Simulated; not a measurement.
# Cost against accuracy in the optics of InP, part 2 of 2

How far do the settings move the optical read-outs of InP? The cell comes from an older database entry, whose edges can differ from later determinations, mostly by under a per cent.

DFT, PBE, plane-wave PAW, default files, scalar-relativistic, independent-particle optical response without local fields.

So far. Step 6 (Scissors of 1.6 eV): ε∞ goes from 11.4 to 8.19, the least direct gap goes from 0.715 to 2.31 eV, the onset goes from 0.823 to 2.31 eV and the main peak goes from 4.30 to 5.90 eV, at about the same cost.

The database entry behind the starting cell differs from later determinations by our own check (0.1 to 0.3 % short, probably kX units), so it need not match the best structure at ambient conditions.

## 7. Scissors of 2 eV

The input, input.yaml:

```yaml
crystal:
  lattice:
    - [0.0, 2.9305, 2.9305]
    - [2.9305, 0.0, 2.9305]
    - [2.9305, 2.9305, 0.0]
  atoms:
    - { symbol: In, position: [0.0, 0.0, 0.0] }
    - { symbol: P, position: [0.75, 0.75, 0.75] }
kpoints:
  mp_grid: { grid: [7, 7, 7] }
scf:
  occupations: { method: fixed }
hamiltonian:
  xc: pbe
  pseudopotentials: { kind: paw }
output:
  optics:
    e_range: [0, 14]
    de: 0.05
    sigma: 0.1
    scissors: 2.0
    nscf_kmesh: { grid: [8, 8, 8] }
    bands: { spectra_wanted_up_to: 14 }
```

On the command line:

```console
dft run input.yaml --threads 4 --pin off --max-ram 8192MiB --backend cpu --events-out ev --progress --plain --runs-dir out
```

Numbers of over 12 decimals in the logs are rounded to 6 here.

The log of the run:

```text
[...]
Crystal: 2 atoms, lattice volume = 50.333 Å³
Basis set: ecut = 420 eV, 941 PW (Γ)
Bands: 13, of which v1, the nominal top of the filled ones, is band 9 counted from 1 (8 counted from 0)
[...]
k-points: 20 of 343 (time reversal used)
[...]
SCF 1 converged in 8 iterations: F = -6353.978111 eV  dr2 = 9.81e-12
[...]
SCF converged after 8 iterations
Free energy (F): -6353.978111 eV
[...]
Fermi energy:    6.998129 eV
[...]
(head of the table of spectra)
# eps_inf(xx yy zz) = 7.703606 7.703606 7.703606
# eps_inf_bands = all
# eps_inf_summed_bands(xx yy zz) = 7.588241 7.588241 7.588241
# eps_inf_completed(xx yy zz) = 7.703606 7.703606 7.703606
# k_sum = mesh_cells
# eps2_relative_error = 0.0031
# eps_inf_relative_error = 0.0038
# f_sum_n_eff(xx yy zz) = 9.929633 9.929633 9.929633 of n_electrons = 18.000000
# f_sum_n_eff_momentum_only(xx yy zz) = 8.730943 8.730943 8.730943
# n_bands = 24
# n_bands_set_by = photon_energy
# valid_up_to_ev = 22.091061
# evaluated_top_ev = 40.600000
# all_electron_strengths = true
# band_completion = completed
# lanczos_steps = 7
# wanted_up_to_ev = 14.000000
# change_inside_cells = 0.0003 (estimated)
```

It took 11 s on 4 threads of Intel Xeon at 2.50GHz (Skylake/Cascade Lake), shared host; peak memory 0.54 GiB; 36 s of CPU time.

This step gave:

```
electronic dielectric constant ε∞, mean over x, y and z (by symmetry where fewer were run)                                                          : 7.704
absorption onset, first axis (α over 10⁴ cm⁻¹, or the direct gap if that lies higher)                                                               : 2.715 eV
main peak of Im epsilon, first axis                                                                                                                 : 6.297 eV
photocurrent from vertical transitions in a film 500 nm thick on a perfect mirror (two passes), AM1.5G, no front reflection, all carriers collected : 3.756 mA/cm²
least direct gap on the mesh                                                                                                                        : 2.715 eV
bands summed                                                                                                                                        : 24
spectra valid up to                                                                                                                                 : 22.09 eV
electrons in the f-sum                                                                                                                              : 9.930
```

The runs together. The Im ε by photon energy; read off at these points:

```csv
photon energy (eV),base run,scissors of 2 eV
0.500,5.8e-4,0
0.750,0.516,0
1.000,1.36,0
1.250,1.67,0
1.500,2.01,0
1.750,2.42,0
2.000,3.16,0
2.250,4.88,0
2.500,11.9,5.8e-4
2.550,12.6,0.00490
2.750,11.5,0.512
3.000,9.95,1.35
3.250,8.97,1.68
3.500,8.49,2.01
3.750,8.82,2.42
4.000,17.9,3.16
4.250,30.8,4.88
4.300,32.4,5.67
4.500,18.6,11.9
4.750,14.1,11.5
5.000,10.7,9.95
5.250,8.90,8.98
5.500,10.5,8.49
5.600,12.7,8.47
5.750,10.7,8.83
6.000,8.04,17.9
6.250,6.39,30.8
6.300,6.12,32.4
6.500,5.22,18.6
6.750,4.36,14.1
7.000,3.73,10.7
7.250,3.27,8.90
7.500,3.01,10.5
7.750,2.63,10.7
8.000,2.23,8.04
8.250,2.48,6.39
8.500,2.02,5.22
8.750,1.73,4.36
9.000,1.35,3.73
9.250,1.38,3.27
9.500,1.40,3.01
9.750,1.26,2.63
10.000,1.14,2.23
10.250,0.950,2.48
10.500,0.830,2.02
10.750,0.690,1.73
11.000,0.603,1.35
11.250,0.616,1.38
11.500,0.556,1.40
11.750,0.485,1.26
12.000,0.461,1.14
12.250,0.469,0.950
12.500,0.448,0.830
12.750,0.438,0.691
13.000,0.428,0.603
13.250,0.321,0.616
13.500,0.268,0.556
13.750,0.231,0.485
14.000,0.212,0.461
```

ε∞ goes from 11.4 to 7.70, the least direct gap goes from 0.715 to 2.71 eV, the onset goes from 0.823 to 2.71 eV and the main peak goes from 4.30 to 6.30 eV, at about the same cost.

## 8. Cost and result

Times are for 4 threads of Intel Xeon at 2.50GHz (Skylake/Cascade Lake), shared host. The runs compared:

```csv
no.,run,least direct gap on the mesh (eV),"absorption onset, first axis (α over 10⁴ cm⁻¹, or the direct gap if that lies higher) (eV)","electronic dielectric constant ε∞, mean over x, y and z (by symmetry where fewer were run)","main peak of Im epsilon, first axis (eV)",time,memory (GiB)
1,spectrum,0.7148,0.8228,11.40,4.297,9.9 s,0.55
2,scissors of 0.4 eV,1.115,1.165,10.29,4.697,12 s,0.54
3,scissors of 0.8 eV,1.515,1.534,9.439,5.097,12 s,0.55
4,scissors of 1.2 eV,1.915,1.915,8.755,5.497,11 s,0.54
5,scissors of 1.6 eV,2.315,2.315,8.186,5.897,12 s,0.54
6,scissors of 2 eV,2.715,2.715,7.704,6.297,11 s,0.54
```

## 9. Outcome

* electronic dielectric constant ε∞, mean over x, y and z (by symmetry where fewer were run) (independent particles): 11.4
* absorption onset, first axis (α over 10⁴ cm⁻¹, or the direct gap if that lies higher): 0.823 eV
* main peak of Im epsilon, first axis: 4.30 eV
* photocurrent from vertical transitions in a film 500 nm thick on a perfect mirror (two passes), AM1.5G, no front reflection, all carriers collected: 54.1 mA/cm²

What this shows: ε∞ moves most in “scissors of 2 eV” (-32 %), “scissors of 1.6 eV” (-28 %) and “scissors of 1.2 eV” (-23 %). The absorption coefficient passes 10⁴ cm⁻¹ at 0.82 eV, in the infrared, so it absorbs across the visible. Across the runs of step 8 the least direct gap on the mesh runs from 0.715 eV (spectrum) to 2.71 eV (scissors of 2 eV). Excitons and phonon-assisted transitions are missing, and so are local fields; PBE gaps are as a rule too small, which pulls the onset down and ε∞ up. In the base run ε includes the program's bounded estimate of what the bands above those summed add. Spin-orbit coupling is left out although heavy atoms are present.

[Logs are printed without paths, hosts, clocks, repeated set-up lines and the standing remarks that a program may print on its own settings, such as how far it seeks lower states.]

[Hosts, paths, dates, database ids (printed as entryN), source tags and the programs' standing remarks are cut or masked in the printed files.]
